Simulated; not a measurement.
## LuSb (Fm-3m): vibrational entropy S against temperature, fitted and tested on a withheld row

System: LuSb (Fm-3m), 1 Lu and 1 Sb in the cell. Cell as run: a = 4.240, b = 4.240, c = 4.240 Å, angles 60.0, 60.0, 60.0°, 2 atoms. From the study “Lattice dynamics of LuSb (Fm-3m)”.

Method: DFT PBEsol, scalar-relativistic, plane waves, PAW; PAW set soft_1. Settings shared by all rows: cutoff 420 eV, 12×12×12 k-mesh, 4×4×4 q-mesh, Methfessel-Paxton occupations, smearing width 0.2 eV, PAW set soft 1. Spin-orbit coupling is left out, which can matter for the heavy elements here. These are harmonic frequencies at zero temperature: anharmonic shifts, linewidths and thermal expansion are left out.

Harmonic thermodynamic functions per atom, from the density of states. Interpolated from a 4×4×4 q mesh.

Results; the value marked ? is withheld:

```tsv
temperature (K)	vibrational entropy S (J/mol-atom/K)
0	0.00
50	7.00
100	18.43
200	33.79
300	43.52
400	50.55
500	56.06
600	?
700	64.39
800	67.71
900	70.64
1000	73.26
```

Q: Choose a law, fit it, and give the withheld vibrational entropy S (temperature = 600 K).

**Law.** At high temperature the harmonic entropy is S = 3R [ln(T/θ₀) + 1] + b/T², with kθ₀ the geometric mean of ħω, so S − 3R ln T is a straight line in 1/T² (3R = 24.943 J/(mol K), T in K). Only rows from 300 K up are used. In symbols, S − 3R ln T = c0 + c1 (10⁴/T²), with vibrational entropy S in J/mol-atom/K.

**Fit.** Least squares on 7 rows: the means are 0.0388556 for 10⁴/T² and -98.9605 for S − 3R ln T; the sums about the means are Sxx = 0.00819644 and Sxy = 0.0235044. So c1 = Sxy/Sxx = 2.8676 and c0 = -98.9605 − c1 × 0.0388556 = -99.0719.

```tsv
temperature (K)	10⁴/T²	S − 3R ln T	computed	fit	computed − fit
300	0.11111	-98.7517	43.52	43.518	0.002
400	0.0625	-98.8975	50.55	50.555	-0.005
500	0.04	-98.9535	56.06	56.056	0.004
700	0.020408	-99.0162	64.39	64.393	-0.003
800	0.015625	-99.0269	67.71	67.710	0.000
900	0.012346	-99.0349	70.64	70.638	0.002
1000	0.01	-99.0429	73.26	73.260	0.000
```

The intercept is 3R (1 − ln θ₀), so θ₀ = exp(1 − c0/3R) = 144 K, or 100 cm⁻¹.

**Prediction.** At temperature = 600 K, 10⁴/T² = 0.027778, the fit gives S − 3R ln T = -98.9922, so the law predicts 60.569 J/mol-atom/K. The computed value is 60.57 J/mol-atom/K, within one unit of its last digit of the prediction. The row lies between fitted rows, so this is an interpolation.

The run (DFPT phonons, PBEsol, LuSb, 2 atoms, k-mesh 12×12×12, cutoff 420 eV, q-mesh 4×4×4) took 9.7 min on 4 threads of Arm Neoverse V1, shared host.

[Logs are printed without paths, hosts, clocks, repeated set-up lines and the standing remarks that a program may print on its own settings, such as how far it seeks lower states.]

[Hosts, paths, dates, database ids (printed as entryN), source tags and the programs' standing remarks are cut or masked in the printed files.]
